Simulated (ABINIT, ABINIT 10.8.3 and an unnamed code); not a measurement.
## Excitons of Te2W (P6_3/mmc): kernels and approximations

Aim: the absorption spectrum of Te2W (P6_3/mmc) with electron-hole interaction, and what each part of the kernel does.

Calculated with ABINIT 10.8.3 and the unnamed code; PBEsol and many-body steps on it, plane waves.

## 1. The structure

Symmetry: P6_3/mmc, No. 194, hexagonal system. The conventional cell has a = 3.562 Å, b = 3.562 Å, c = 14.847 Å, α = 90.00°, β = 90.00°, γ = 120.00°. Nearest to Te lie 3 W at 2.73 Å. Nearest to W lie 6 Te at 2.73 Å. Farther neighbours and most contacts between anions are not listed.

The cell and positions are those that the Materials Project relaxed with its own functionals (PBE, PBE+U or r2SCAN), kept fixed. Spin-orbit coupling is left out unless a step names it.

## 2. Empty states on the mesh, 3×3×1 mesh, 228 bands

This step: ABINIT 10.8.3; DFT, PBEsol, plane waves, norm-conserving pseudopotentials.

The sums over transitions need many empty states on a uniform mesh; this step solves for them.

run.abi reads:

```
acell 3*1.0 Angstrom
rprim 
  3.561546647824 -0.000000000006 0.000000000000
  -1.780773323907 3.084389873782 0.000000000000
  0.000000000000 0.000000000000 14.847225700000
ntypat 2
znucl 52 74
natom 6
typat 1 1 1 1 2 2
xred 
  0.333333333333 0.666666666667 0.870815100000
  0.666666666667 0.333333333333 0.129184900000
  0.666666666667 0.333333333333 0.370815100000
  0.333333333333 0.666666666667 0.629184900000
  0.333333333333 0.666666666667 0.250000000000
  0.666666666667 0.333333333333 0.750000000000
pp_dirpath "pseudos"
pseudos "Te.upf, W.upf"
ecut 58
ngkpt 3 3 1
nshiftk 1
shiftk 0 0 0
kptopt 1
chksymbreak 0
iscf -2
irdden 1
istwfk *1
nband 228
nbdbuf 20
tolwfr 1e-09
nstep 60
prtvol 0
indata_prefix "in"
outdata_prefix "out"
tmpdata_prefix "tmp"
```

Launch:

```
OMP_NUM_THREADS=1 mpirun -n 8 abinit run.abi > log
```

Numbers of over 12 decimals in the logs are rounded to 6 here.

What it wrote:

```text
.Version 10.8.3 of ABINIT. v10.8.2 released Aug 2026.

 Symmetries : space group P6_3/m m c (#194); Bravais hP (primitive hexag.)
[... echo of the input left out ...]
== DATASET  1 ==================================================================
-   mpi_nproc: 8, omp_nthreads: 1 (-1 if OMP is not activated)
-    --> not optimal distribution: autoparal keyword recommended in input file <--

--- !DatasetInfo
iteration_state: {dtset: 1, }
dimensions: {natom: 6, nkpt: 3, mband: 228, nsppol: 1, nspinor: 1, nspden: 1, mpw: 23257, }
cutoff_energies: {ecut:  58.0, pawecutdg:  -1.0, }
[...]
2.00994    2.03043    2.03766    2.06041    2.06118    2.07450    2.07451    2.09791
   2.09791    2.11100    2.11105    2.11328    2.11329    2.12176    2.14449    2.14453
   2.14620    2.14833    2.15000    2.15244
 prteigrs : prtvol=0 or 1, do not print more k-points.

== END DATASET(S) ==============================================================
================================================================================

 -outvars: echo values of variables after computation  --------
            nband         228
             nkpt           3
          spgroup         194
 [... the other variables as echoed above ...]

 Calculation completed.
```

Wall time 7.4 min (8 MPI ranks of Intel Xeon Platinum 8259CL at 2.50GHz (Skylake/Cascade Lake), shared host); peak memory 1.2 GiB.

This step gave:

```
gap                                                           : 0.9402 eV
k of the valence top                                          : 0.3333, 0.3333, 0
k of the conduction bottom                                    : 0.3333, 0.3333, 0
least direct gap                                              : 0.9402 eV
k points computed                                             : 3
lowest point of the top converged band, above the valence top : 45.13 eV
```

On this mesh the gap is 0.940 eV.

The density comes from a self-consistent run that is not shown.

## 3. Screening, 3×3×1 mesh, 208 bands, screening to 119.7 eV

The RPA dielectric matrix is built and inverted for each q.

This step: RPA screening on PBEsol, plane waves, norm-conserving pseudopotentials.

Edit run.abi of step 2 so:

```diff
@@ -24,10 +24,11 @@
 chksymbreak 0
-iscf -2
-irdden 1
 istwfk *1
-nband 228
-nbdbuf 20
-tolwfr 1e-09
-nstep 60
-prtvol 0
+occopt 1
+irdwfk 1
+optdriver 3
+nband 208
+ecuteps 4.4
+inclvkb 2
+awtr 1
+symchi 1
 indata_prefix "in"
```

What it wrote:

```text
.Version 10.8.3 of ABINIT. v10.8.2 released Aug 2026.

 Symmetries : space group P6_3/m m c (#194); Bravais hP (primitive hexag.)
[... echo of the input left out ...]
== DATASET  1 ==================================================================
-   mpi_nproc: 8, omp_nthreads: 1 (-1 if OMP is not activated)

--- !DatasetInfo
iteration_state: {dtset: 1, }
dimensions: {natom: 6, nkpt: 3, mband: 208, nsppol: 1, nspinor: 1, nspden: 1, mpw: 23257, }
cutoff_energies: {ecut:  58.0, pawecutdg:  -1.0, }
[...]
--------------------------------------------------------------------------------
[... chi0 elements left out ...]
 For q-point:  0.000010 0.000020 0.000030
  dielectric constant =  27.6093
  dielectric constant without local fields =  32.0582

  Average fulfillment of the sum rule on Im[epsilon] for q-point    1 :     55.03  [%]
[... wings left out ...]
  q-point number  2        q = ( 0.333333, 0.000000, 0.000000) [r.l.u.]
--------------------------------------------------------------------------------
[... chi0 elements left out ...]
  Average fulfillment of the sum rule on Im[epsilon] for q-point    2 :     51.19  [%]

 [... 1 further q-points ...]
```

The job ended after 2.9 min (8 MPI ranks; peak memory 7.3 GiB; 23 min of CPU time).

This step gave:

* ε∞ with local fields, on this mesh, along the program's q direction: 27.61
* the same without local fields: 32.06
* plasma frequency: 32.38 eV
* plane waves in the screening matrix: 501

Local fields lower ε∞ by 14 %. On a Γ-centred mesh this coarse the value itself is usually too large, while a short band sum pulls it down.

## 4. Self-energy, 3×3×1 mesh, 208 bands, screening to 119.7 eV

The self-energy is evaluated for the states that the input lists, and the levels follow from it, in one-shot runs by the linearised quasiparticle equation.

This step: G0W0 on PBEsol, plane waves, norm-conserving pseudopotentials.

Edit run.abi of step 3 so:

```diff
@@ -27,8 +27,17 @@
 irdwfk 1
-optdriver 3
+optdriver 4
 nband 208
+gwcalctyp 0
+ecutsigx 58
+symsigma 1
+nkptgw 2
+kptgw 
+  0.3333333333 0.3333333333 0.0000000000
+  0.0000000000 0.0000000000 0.0000000000
+bdgw 
+  61 64
+  61 64
 ecuteps 4.4
-inclvkb 2
-awtr 1
-symchi 1
+irdscr 1
+ppmodel 1
 indata_prefix "in"
```

What it wrote:

```text
.Version 10.8.3 of ABINIT. v10.8.2 released Aug 2026.

 Symmetries : space group P6_3/m m c (#194); Bravais hP (primitive hexag.)
[... echo of the input left out ...]
== DATASET  1 ==================================================================
-   mpi_nproc: 8, omp_nthreads: 1 (-1 if OMP is not activated)

--- !DatasetInfo
iteration_state: {dtset: 1, }
dimensions: {natom: 6, nkpt: 3, mband: 208, nsppol: 1, nspinor: 1, nspden: 1, mpw: 23257, }
cutoff_energies: {ecut:  58.0, pawecutdg:  -1.0, }
[...]
Band     E0 <VxcDFT>   SigX SigC(E0)      Z dSigC/dE  Sig(E)    E-E0       E
[...]
63  12.059 -14.800 -10.363  -3.590   0.795  -0.257 -14.126   0.674  12.733
       64  12.059 -14.800 -10.363  -3.590   0.795  -0.257 -14.126   0.674  12.733

== END DATASET(S) ==============================================================
================================================================================

 -outvars: echo values of variables after computation  --------
           etotal      0.0000000000E+00
            nband         208
             nkpt           3
          spgroup         194
 [... the other variables as echoed above ...]

 Calculation completed.
```

Run time: 27 s. Hardware: 8 MPI ranks; peak memory 3.5 GiB; 3.5 min of CPU time.

Numbers from this step:

* G0W0 gap on the points computed: 1.435 eV
* starting gap on the mesh: 0.9402 eV
* k of the valence top: 0.3333, 0.3333, 0
* k of the conduction bottom: 0.3333, 0.3333, 0
* least direct G0W0 gap on the computed points: 1.435 eV

The gap on the mesh goes from 0.94 eV to 1.44 eV, a correction of +0.49 eV.

The gap opens by 0.495 eV; the next steps shift the empty bands rigidly by 0.495 eV.

## 5. Excitons

Light makes an electron and a hole together. The Bethe-Salpeter equation adds their screened attraction and their exchange, in a window of bands around the gap.

This step: Bethe-Salpeter equation on PBEsol with a scissors shift, plane waves, norm-conserving pseudopotentials.

Edit run.abi of step 4 so:

```diff
@@ -27,17 +27,17 @@
 irdwfk 1
-optdriver 4
-nband 208
-gwcalctyp 0
-ecutsigx 58
-symsigma 1
-nkptgw 2
-kptgw 
-  0.3333333333 0.3333333333 0.0000000000
-  0.0000000000 0.0000000000 0.0000000000
-bdgw 
-  61 64
-  61 64
-ecuteps 4.4
+optdriver 99
+bs_calctype 1
+mbpt_sciss 0.495 eV
+bs_loband 50
+nband 74
+bs_exchange_term 1
+bs_coulomb_term 11
+bs_coupling 0
+bs_algorithm 1
+bs_freq_mesh 0 7 0.05 eV
+zcut 0.15 eV
+ecuteps 4
+ecutwfn 29
+inclvkb 2
 irdscr 1
-ppmodel 1
 indata_prefix "in"
```

What it wrote:

```text
.Version 10.8.3 of ABINIT. v10.8.2 released Aug 2026.

 Symmetries : space group P6_3/m m c (#194); Bravais hP (primitive hexag.)
[... echo of the input left out ...]
== DATASET  1 ==================================================================
-   mpi_nproc: 8, omp_nthreads: 1 (-1 if OMP is not activated)

--- !DatasetInfo
iteration_state: {dtset: 1, }
dimensions: {natom: 6, nkpt: 3, mband: 74, nsppol: 1, nspinor: 1, nspden: 1, mpw: 8220, }
cutoff_energies: {ecut:  29.0, pawecutdg:  -1.0, }
electrons: {nelect:   1.24000000E+02, charge:   0.00000000E+00, occopt:   1.00000000E+00, tsmear:   1.00000000E-02, }

 Exciton: Calculation of dielectric properties by solving the Bethe-Salpeter equation
 in frequency domain and reciprocal space on a transitions basis set.
 Based on a program developed by L. Reining, V. Olevano, F. Sottile,
 S. Albrecht, and G. Onida. Incorporated in ABINIT by M. Giantomassi.

.Using double precision arithmetic ; gwpc =  8

[... cell and pseudopotentials left out ...]
--------------------------------------------------------------------------------

 ==== K-mesh for the wavefunctions ====
 Number of points in the irreducible wedge :     3
[... list of points left out ...]
 Together with 24 symmetry operations and time-reversal symmetry
 yields     9 points in the full Brillouin Zone.

 ==== Q-mesh for the screening function ====
 Number of points in the irreducible wedge :     3
[... list of points left out ...]
 Together with 24 symmetry operations and time-reversal symmetry
 yields     9 points in the full Brillouin Zone.

 vcoul_init : cutoff-mode = AUXILIARY_FUNCTION
 q-points for optical limit:   1
     1)      0.000010    0.000020    0.000030
 setmesh: FFT mesh size selected  =    20x   20x   96
          total number of points  =        38400

 ==== Fundamental parameters for the solution of the Bethe-Salpeter equation: ====
 Algorithm: Direct diagonalization.
 Dimension of the v, W matrices,  npweps  = 379
 Cutoff for the wavefunctions,    npwwfn  = 8175
 Number of k-points in the IBZ,   nkibz   = 3
 Highest empty band included,     nband   = 74
 === Spin UP ===
 Number of resonant transitions          1404
 Lowest occupied state                   50
 Highest occupied state                  62
 Lowest unoccupied state                 63
 Highest unoccupied state                74
 Minimum frequency [eV]           Emin    =   0.00
 Maximum frequency [eV]           Emax    =   7.00
 Frequency step [eV]              dE      =   0.05
 Lorentzian broadening [eV]       eta     =   0.15
 RPA L0 with KS energies and KS wavefunctions
 Scissors operator energy [eV] =          0.49
 Local fields effects (v term) included
 Excitonic effects (W term) included
 Full W_GG' included
 W is read from an external SCR file
 Resonant-only calculation (Hermitian case)

 Calculating epsilon_Macro(q-->0,w), along the following directions:
 q = (  0.927659  0.000000  0.000000) [r.l.u.]
 q = (  0.000000  0.927659  0.000000) [r.l.u.]
 q = (  0.000000  0.000000  4.465441) [r.l.u.]
 q = (  1.071168 -0.535584  0.000000) [r.l.u.]
 q = ( -0.000000  0.927659  0.000000) [r.l.u.]
 q = (  0.000000  0.000000  4.465441) [r.l.u.]
 Number of electrons calculated from density =  123.9554; Expected =  124.0000
 average of density, n =  0.112620
 r_s =    1.2846
 omega_plasma =   32.3715 [eV]

. Writing resonant excitonic Hamiltonian on file out_BSR; file size=   0.01 [Gb].
 Direct diagonalization of the resonant excitonic Hamiltonian, Matrix size= 1404
. Using LAPACK sequential version.
 Excitonic eigenvalues in eV up to n=   32
   1.19327   1.19408   1.19418   1.19498   1.64872   1.64873   1.64885   1.64887
   1.99183   2.02942   2.12526   2.19938   2.57893   2.58081   2.60370   2.60430
   2.61632   2.61704   2.64093   2.64298   2.65608   2.65665   2.66661   2.66725
   2.79169   2.79171   2.81151   2.81224   2.83180   2.83248   2.84408   2.84446

 First excitonic eigenvalue=    1.19 [eV]
 Last  excitonic eigenvalue=   29.81 [eV]

 GW  direct gap       1.44  0.00 [eV]
 EXC direct gap       1.19  0.00 [eV]
 EXC binding energy   0.24  0.00 [eV]

 Excitonic eigenvalues up to the GW energy gap [eV]
  1 (  1.19  0.00)
  2 (  1.19  0.00)
  3 (  1.19  0.00)
  4 (  1.19  0.00)

 Macroscopic dielectric function:
 omega [eV] <KS_RPA_nlf>  <GW_RPA_nlf>  <BSE>
   0.0000  24.4841   0.0000  18.8256   0.0000  21.2771   0.0000
   0.0500  24.5180   0.2235  18.8370   0.0714  21.2984   0.1355
   0.1000  24.6206   0.4532  18.8715   0.1438  21.3624   0.2736
   0.1500  24.7942   0.6959  18.9294   0.2178  21.4704   0.4171
   0.2000  25.0431   0.9592  19.0115   0.2946  21.6241   0.5688
   0.2500  25.3732   1.2523  19.1185   0.3752  21.8265   0.7322
   0.3000  25.7932   1.5872  19.2520   0.4608  22.0811   0.9114
   0.3500  26.3138   1.9792  19.4134   0.5526  22.3929   1.1114
   0.4000  26.9495   2.4497  19.6049   0.6524  22.7682   1.3384
   0.4500  27.7178   3.0285  19.8291   0.7620  23.2148   1.6005

 Writing KS-RPA macroscopic dielectric function without local fields to file: out_RPA_NLF_MDF
 Writing GW-RPA macroscopic dielectric function without local fields to file: out_GW_NLF_MDF
 Writing EXC Macroscopic dielectric function to file: out_EXC_MDF

== END DATASET(S) ==============================================================
================================================================================

 -outvars: echo values of variables after computation  --------
           etotal      0.0000000000E+00
            nband          74
             nkpt           3
          spgroup         194
 [... the other variables as echoed above ...]

 Calculation completed.
```

Wall time 2.5 min (8 MPI ranks); peak memory 2.3 GiB; 20 min of CPU time.

This step gave:

| Property | Result |
| --- | --- |
| direct gap of the transition levels | 1.435 eV |
| transitions in the window | 1404 |
| first strong exciton (over a fiftieth of the strongest listed) | 1.194 eV |
| lowest state | 1.193 eV |
| binding of the lowest state below the direct gap | 0.2417 eV |
| Coulomb term of one mesh cell | 0.1303 eV |

The binding is 1.9 times the screened Coulomb term of one mesh cell (0.13 eV), so it is not shown settled.

The lowest state lies at 1.193 eV, 0.242 eV under the direct gap.

Lines within 3 meV are set at the lowest of them, and the highest group, which the list may cut short, is left out. Exciton lines, with heights relative to the strongest:

```tsv
position (eV)	lines merged	oscillator strength, relative
1.193	4	100
1.649	4	1.3
1.992	1	0.0
2.029	1	2.1
2.125	1	0.0
2.199	1	0.0
2.579	2	0.0
```

The ε₂ has structure finer than the step of the table below, so its rows give means over 0.25 eV, whole bins alone (the curve runs from 0 to 6.95 eV). Peaks (eV: height): BSE 1.200: 49.3, 3.100: 23.4; no electron-hole interaction 1.500: 38.8, 3.300: 22.5, 4.550: 13.8; Kohn-Sham, no shift 1.000: 38.7, 2.800: 22.4, 4.050: 13.8.

Mean over the three Cartesian directions of q; broadening 0.15 eV; transition window only. Limits: finite bands, cutoff and mesh; no spin-orbit coupling; coarse k mesh; exciton not shown settled in the k mesh. ε₂ against photon energy; means over each step:

```tsv
photon energy (eV)	BSE	no electron-hole interaction	Kohn-Sham, no shift
0.25	0.752	0.381	1.31
0.50	1.99	0.903	4.05
0.75	5.30	1.87	15.6
1.00	20.9	4.50	35.7
1.25	38.2	16.3	17.5
1.50	11.5	35.9	5.95
1.75	4.67	17.2	4.07
2.00	3.43	5.99	2.71
2.25	2.97	4.12	3.64
2.50	4.76	2.78	7.43
2.75	12.0	3.74	18.6
3.00	21.8	7.62	17.9
3.25	17.2	18.9	9.07
3.50	8.43	17.7	5.68
3.75	5.65	8.97	7.04
4.00	6.38	5.69	12.6
4.25	7.91	7.14	13.1
4.50	5.98	12.7	13.0
4.75	6.86	13.1	12.3
5.00	7.35	13.0	11.8
5.25	6.90	12.3	11.2
5.50	8.17	11.8	9.98
5.75	7.24	11.2	10.1
6.00	5.65	9.99	10.4
6.25	5.32	10.1	10.8
6.50	6.58	10.4	6.63
6.75	6.67	10.8	5.24
```

## 6. Triplet (no exchange term)

Edit run.abi of step 5 so:

```diff
@@ -30,5 +30,5 @@
 mbpt_sciss 0.495 eV
-bs_loband 50
-nband 74
-bs_exchange_term 1
+bs_loband 51
+nband 70
+bs_exchange_term 0
 bs_coulomb_term 11
@@ -36,3 +36,3 @@
 bs_algorithm 1
-bs_freq_mesh 0 7 0.05 eV
+bs_freq_mesh 0 5 0.05 eV
 zcut 0.15 eV
```

What it wrote:

```text
.Version 10.8.3 of ABINIT. v10.8.2 released Aug 2026.

 Symmetries : space group P6_3/m m c (#194); Bravais hP (primitive hexag.)
[... echo of the input left out ...]
== DATASET  1 ==================================================================
-   mpi_nproc: 8, omp_nthreads: 1 (-1 if OMP is not activated)

--- !DatasetInfo
iteration_state: {dtset: 1, }
dimensions: {natom: 6, nkpt: 3, mband: 70, nsppol: 1, nspinor: 1, nspden: 1, mpw: 8220, }
cutoff_energies: {ecut:  29.0, pawecutdg:  -1.0, }
electrons: {nelect:   1.24000000E+02, charge:   0.00000000E+00, occopt:   1.00000000E+00, tsmear:   1.00000000E-02, }

 Exciton: Calculation of dielectric properties by solving the Bethe-Salpeter equation
 in frequency domain and reciprocal space on a transitions basis set.
 Based on a program developed by L. Reining, V. Olevano, F. Sottile,
 S. Albrecht, and G. Onida. Incorporated in ABINIT by M. Giantomassi.

.Using double precision arithmetic ; gwpc =  8

[... cell and pseudopotentials left out ...]
--------------------------------------------------------------------------------

 ==== K-mesh for the wavefunctions ====
 Number of points in the irreducible wedge :     3
[... list of points left out ...]
 Together with 24 symmetry operations and time-reversal symmetry
 yields     9 points in the full Brillouin Zone.

 ==== Q-mesh for the screening function ====
 Number of points in the irreducible wedge :     3
[... list of points left out ...]
 Together with 24 symmetry operations and time-reversal symmetry
 yields     9 points in the full Brillouin Zone.

 vcoul_init : cutoff-mode = AUXILIARY_FUNCTION
 q-points for optical limit:   1
     1)      0.000010    0.000020    0.000030
 setmesh: FFT mesh size selected  =    20x   20x   96
[...]
Number of electrons calculated from density =  123.9554; Expected =  124.0000
 average of density, n =  0.112620
 r_s =    1.2846
 omega_plasma =   32.3715 [eV]

. Writing resonant excitonic Hamiltonian on file out_BSR; file size=   0.01 [Gb].
 Direct diagonalization of the resonant excitonic Hamiltonian, Matrix size= 864
. Using LAPACK sequential version.
 Excitonic eigenvalues in eV up to n=   32
   1.04754   1.04763   1.04848   1.04858   1.64526   1.64528   1.64538   1.64540
   1.96437   1.98140   2.09129   2.11309   2.53671   2.53709   2.56555   2.56598
   2.57502   2.58101   2.60348   2.60398   2.63319   2.63364   2.63692   2.64343
   2.69725   2.69809   2.72702   2.72822   2.72825   2.74304   2.74309   2.78149

 First excitonic eigenvalue=    1.05 [eV]
 Last  excitonic eigenvalue=    9.54 [eV]

 GW  direct gap       1.44  0.00 [eV]
 EXC direct gap       1.05  0.00 [eV]
 EXC binding energy   0.39  0.00 [eV]

 Excitonic eigenvalues up to the GW energy gap [eV]
  1 (  1.05  0.00)
  2 (  1.05  0.00)
  3 (  1.05  0.00)
  4 (  1.05  0.00)

 Macroscopic dielectric function:
 omega [eV] <KS_RPA_nlf>  <GW_RPA_nlf>  <BSE>
   0.0000  22.9041   0.0000  17.3553   0.0000  22.7970   0.0000
   0.0500  22.9380   0.2229  17.3667   0.0710  22.8279   0.2013
   0.1000  23.0402   0.4521  17.4009   0.1429  22.9212   0.4075
[...]
0.4000  25.3635   2.4452  18.1299   0.6488  25.0193   2.1243
   0.4500  26.1302   3.0235  18.3528   0.7580  25.7043   2.5934

 Writing KS-RPA macroscopic dielectric function without local fields to file: out_RPA_NLF_MDF
 Writing GW-RPA macroscopic dielectric function without local fields to file: out_GW_NLF_MDF
 Writing EXC Macroscopic dielectric function to file: out_EXC_MDF

== END DATASET(S) ==============================================================
================================================================================

 -outvars: echo values of variables after computation  --------
           etotal      0.0000000000E+00
            nband          70
             nkpt           3
          spgroup         194
 [... the other variables as echoed above ...]

 Calculation completed.
```

Elapsed: 67 s, on 8 MPI ranks; peak memory 2.3 GiB.

The lowest triplet lies at 1.048 eV; without spin-orbit coupling triplets are dark, so no spectrum is read.

(Continued in part 2 of 2.)

[Paths, hosts, dates, memory and timing lines, banners, echoed tables and standing remarks are left out of the program output.]

[Logs are printed without paths, hosts, clocks, repeated set-up lines and the standing remarks that a program may print on its own settings, such as how far it seeks lower states.]

[Runs of the session that timed out or met a known fault of the program may be left out.]

[Hosts, paths, dates, database ids (printed as entryN), source tags and the programs' standing remarks are cut or masked in the printed files.]

[G0W0 gaps are taken among the corrected bands and points alone; a level outside them can change the order at an edge.]

[Where the unnamed code stands beside ABINIT at settings called matched, ABINIT's density can come from a denser mesh and the files from another edition; pairs whose starting gaps differed by over 0.03 eV were left out, so agreement reads better than it is.]
